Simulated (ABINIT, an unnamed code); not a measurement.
# Do two plane-wave codes agree on SnS2 (P-3m1)?, part 2 of 2

Aim: repeat a many-body step on SnS2 (P-3m1) in a second program.

ABINIT 10.8.3 and the unnamed code; PBE and many-body steps on it, plane waves. Known limits of the many-body steps: not at the basis limit; no spin-orbit coupling; coarse k mesh.

So far. Step 4 (ABINIT, norm-conserving, Godby-Needs plasmon pole): The gap on the mesh goes from 1.88 eV to 2.76 eV, a correction of +0.89 eV. Step 5 (unnamed code, norm-conserving, Godby-Needs plasmon pole): Against G0W0 in ABINIT (3×3×2 mesh, 194 bands, screening to 176.9 eV, Godby-Needs plasmon pole), the gap moves by −0.040 eV.

## Step 6: unnamed code, PAW, contour deformation

This step: G0W0 on PBE, plane waves, PAW.

Input file input.yaml:

```yaml
crystal:
  lattice:
    - [3.6455998776, 2.84e-08, 0.0]
    - [-1.8227999634, 3.1571820918, 0.0]
    - [0.0, 0.0, 5.8934]
  atoms:
    - { symbol: Sn, position: [0.0, 0.0, 0.0] }
    - { symbol: S, position: [0.3333333333, 0.6666666667, 0.2522415453] }
    - { symbol: S, position: [0.6666666667, 0.3333333333, 0.7477584547] }
kpoints:
  mp_grid: { grid: [3, 3, 2] }
hamiltonian:
  xc: pbe
scf:
  occupations: { method: fixed }
gw:
  n_empty_bands: 177
  ecut_chi: 176.87
  qp_bands: [v2, c2]
  qp_kpoints: [[0.0, 0.0, 0.0], [0.3333333333333, 0.0, 0.5]]
  screening: { model: contour_deformation }
```

The run is started by

```
dft run input.yaml --threads 8 --pin off --max-ram 14745MiB --backend cpu --events-out ev --progress --plain --runs-dir out
```

Numbers of over 12 decimals in the logs are rounded to 6 here.

What it wrote:

```text
[...]
Crystal: 3 atoms, lattice volume = 67.832 Å³
Basis set: ecut = 420 eV, 1315 PW (Γ)
Bands: 17, of which v1, the nominal top of the filled ones, is band 13 counted from 1 (12 counted from 0)
Symmetry: 12 space group operations
[...]
k-points: 6 of 18
[...]
SCF iter   1: F=—  HF=-7829.099105 eV  |F-HF|=—  |Δ(HF+E_count)|=         —  Δρ=3.37e-3  dr2=8.81e-3  ethr=1.77e-3  ⟨swp⟩=5.0  Hψ=481  notcnv=0  defer=10
[...]
SCF iter   6: F=-7829.097014 eV  HF=-7829.097014 eV  |F-HF|=1.61e-8  |Δ(HF+E_count)|=   1.27e-6  Δρ=2.73e-6  dr2=4.50e-9  ethr=3.85e-10  ⟨swp⟩=5.0  Hψ=422  notcnv=0
SCF 1 converged in 6 iterations: F = -7829.097014 eV  dr2 = 4.50e-9
[...]
NSCF: frozen V_eff on 6 k-points
G₀W₀ screening: q 1/6
[... further progress lines ...]
[...]
SCF converged after 6 iterations
Free energy (F): -7829.097014 eV
[...]
Internal energy: -7829.097014 eV  (E = F + TS)
E sigma→0 (E₀):  -7829.097014 eV
Fermi energy:    6.577711 eV
[...]
--- Band table (eV; the first three rows and the last of 6) ---
  k-point 0: bands = [... 9 lower, 5.9980, 6.2631, 6.2631, 6.5777, 8.4867, 10.2584, 12.0123, 12.0123]
  k-point 1: bands = [... 9 lower, 5.9047, 5.9047, 6.4085, 6.4085, 9.6860, 10.3257, 11.7477, 11.7477]
  k-point 2: bands = [... 9 lower, 3.8811, 4.4143, 6.1018, 6.4058, 8.6929, 11.2399, 12.7157, 12.8584]
  k-point 5: bands = [... 9 lower, 2.5327, 3.0126, 6.2417, 6.2417, 9.5747, 11.8303, 11.8303, 13.5681]
--- G₀W₀: contour deformation, 6 samples at zero and on the imaginary axis and 1 off it, 18 q-points, 177 empty bands' worth ---
[...]
0    12      6.2631   -18.6897     2.3498   -15.8816  0.7212     5.7988     5.8048  root
     0    13      6.5777   -18.4976     2.2524   -15.7622  0.7301     6.0898     6.0947  root
     0    14      8.4867   -11.2234    -4.0456   -15.5449  0.7688     8.7636     8.7626  root
     0    15     10.2584    -7.4315    -4.5285   -12.1652  0.7752    10.4627    10.4636  root
     3    12      5.5213   -17.6708     2.5526   -14.6055  0.7121     4.9977     5.0086  root
     3    13      6.0839   -18.3625     2.3874   -15.5002  0.7183     5.6021     5.6091  root
     3    14      8.4410   -10.7097    -3.7704   -14.7447  0.7597     8.7065     8.7055  root
     3    15     11.5311    -7.5833    -4.5956   -12.3875  0.7715    11.7399    11.7397  root
```

It took 3.5 s on 8 threads of Intel Xeon 6975P-C (Granite Rapids), shared host; peak memory 0.66 GiB; 18 s of CPU time.

Numbers from this step:

```yaml
g0w0_gap_on_the_points_computed: 2.611 eV
starting_gap_on_the_mesh: 1.863 eV
z_at_the_valence_top: 0.7301
z_at_the_conduction_bottom: 0.7597
k_of_the_valence_top: 0, 0, 0
k_of_the_conduction_bottom: 0, 0.3333, -0.5
gap_by_the_linearised_equation: 2.617 eV
```

Against G0W0 in ABINIT (3×3×2 mesh, 194 bands, screening to 176.9 eV, Godby-Needs plasmon pole), the gap moves by −0.153 eV.

## Step 7: unnamed code, norm-conserving, contour deformation

This step: G0W0 on PBE, plane waves, norm-conserving pseudopotentials.

Edit input.yaml of step 6 so:

```diff
@@ -13,2 +13,3 @@
   xc: pbe
+  pseudopotentials: { kind: nc, accuracy: stringent }
 scf:
@@ -21 +22,4 @@
   screening: { model: contour_deformation }
+  pair_densities: pseudo
+basis:
+  ecutwfc: 1034.03
```

What it wrote:

```text
[...]
Crystal: 3 atoms, lattice volume = 67.832 Å³
Basis set: ecut = 1034.03 eV, 5179 PW (Γ)
Bands: 21, of which v1, the nominal top of the filled ones, is band 17 counted from 1 (16 counted from 0)
Symmetry: 12 space group operations
[...]
k-points: 6 of 18
[...]
0    18      9.3998    -8.8889    -4.0412   -13.0815  0.7671     9.5516     9.5513  root
     0    19     11.1861    -6.2317    -4.5408   -10.9286  0.7749    11.3416    11.3422  root
     3    16      6.4383   -15.9230     2.5688   -12.6993  0.7106     5.7646     5.7834  root
     3    17      6.9994   -16.3692     2.4042   -13.3228  0.7163     6.3438     6.3571  root
     3    18      9.3548    -8.9757    -3.7398   -12.8584  0.7584     9.4980     9.4978  root
     3    19     12.4599    -6.2972    -4.6063   -11.0200  0.7808    12.5761    12.5764  root
[key lines of the parts left out:]
SCF converged after 9 iterations
Free energy (F): -6628.627498 eV
Fermi energy:    7.496172 eV
```

The job ended after 5 s (8 threads; peak memory 1.2 GiB).

This step gave:

* G0W0 gap on the points computed: 2.679 eV
* starting gap on the mesh: 1.859 eV
* k of the valence top: 0, 0, 0
* k of the conduction bottom: 0, 0.3333, -0.5
* gap by the linearised equation: 2.689 eV

Against G0W0 in the unnamed code (3×3×2 mesh, 190 bands, screening to 176.87 eV, contour deformation), the gap moves by +0.068 eV.

## Step 8: Side by side

Times are wall times on the hardware named with each run, good to a factor of about two. A run's time includes the screening step that it read.

```csv
run,mesh,bands,screening cutoff (eV),DFT gap (eV),gap on the mesh (eV),direct (eV),ε∞ used,time
"ABINIT, norm-conserving, Godby-Needs plasmon pole",3×3×2,194,176.9,1.876,2.764,2.834,11.39,-
"unnamed code, norm-conserving, Godby-Needs plasmon pole",3×3×2,194,176.87,1.859,2.724,-,11.03,5 s
"unnamed code, PAW, contour deformation",3×3×2,190,176.87,1.863,2.611,-,11.05,3.5 s
"unnamed code, norm-conserving, contour deformation",3×3×2,194,176.87,1.859,2.679,-,11.03,5 s
```

## Step 9: What came out

| Item | Value |
| --- | --- |
| ABINIT, norm-conserving, Godby-Needs plasmon pole | 2.764 eV |
| unnamed code, norm-conserving, Godby-Needs plasmon pole | 2.724 eV |
| unnamed code, PAW, contour deformation | 2.611 eV |
| unnamed code, norm-conserving, contour deformation | 2.679 eV |
| known limits | not at the basis limit; no spin-orbit coupling; coarse k mesh |

**Reading.** The unnamed code, norm-conserving, Godby-Needs plasmon pole lies −0.040 eV from ABINIT, norm-conserving, Godby-Needs plasmon pole; the starts differ by −0.017 eV and the shifts by −0.023 eV. The unnamed code, PAW, contour deformation lies −0.153 eV from ABINIT, norm-conserving, Godby-Needs plasmon pole; the starts differ by −0.012 eV and the shifts by −0.141 eV. The unnamed code solves the quasiparticle equation for its root while ABINIT linearises it; linearised, the unnamed code gives 2.617 eV, −0.147 eV from ABINIT. The unnamed code, norm-conserving, contour deformation lies −0.085 eV from ABINIT, norm-conserving, Godby-Needs plasmon pole; the starts differ by −0.017 eV and the shifts by −0.068 eV. The unnamed code solves the quasiparticle equation for its root while ABINIT linearises it; linearised, the unnamed code gives 2.689 eV, −0.075 eV from ABINIT. Rows with PAW differ in potentials and in the treatment of core-valence exchange; only pairs with norm-conserving files and the same frequency model test the programs themselves. The unnamed code builds its density on the GW mesh itself and its time holds the whole chain; ABINIT read a density from a denser mesh. Bands and cutoff are finite, so the gap is not at the basis limit. The miss can reach some tenths of an eV and take either sign; the mesh is an error of its own. In the G0W0 runs levels were corrected at 2 k points alone, so a gap called «on the mesh» is the least over those, and an edge elsewhere would be missed. A denser mesh or path gives a starting gap of 1.38 eV: the GW mesh misses a band edge, so its gaps are not the fundamental one. The 3×3×2 mesh is coarse for this cell (its supercell is 11 Å along the shortest edge). The RPA ε∞ on it, from the PBE start, is 6.72 and 13.19; such meshes misread the long-range screening, most where the gap is narrow. The many-body steps are scalar-relativistic: spin-orbit coupling is not in them.

[Paths, hosts, dates, memory and timing lines, banners, echoed tables and standing remarks are left out of the program output.]

[Logs are printed without paths, hosts, clocks, repeated set-up lines and the standing remarks that a program may print on its own settings, such as how far it seeks lower states.]

[Runs of the session that timed out or met a known fault of the program may be left out.]

[Hosts, paths, dates, database ids (printed as entryN), source tags and the programs' standing remarks are cut or masked in the printed files.]

[G0W0 gaps are taken among the corrected bands and points alone; a level outside them can change the order at an edge.]

[Where the unnamed code stands beside ABINIT at settings called matched, ABINIT's density can come from a denser mesh and the files from another edition; pairs whose starting gaps differed by over 0.03 eV were left out, so agreement reads better than it is.]
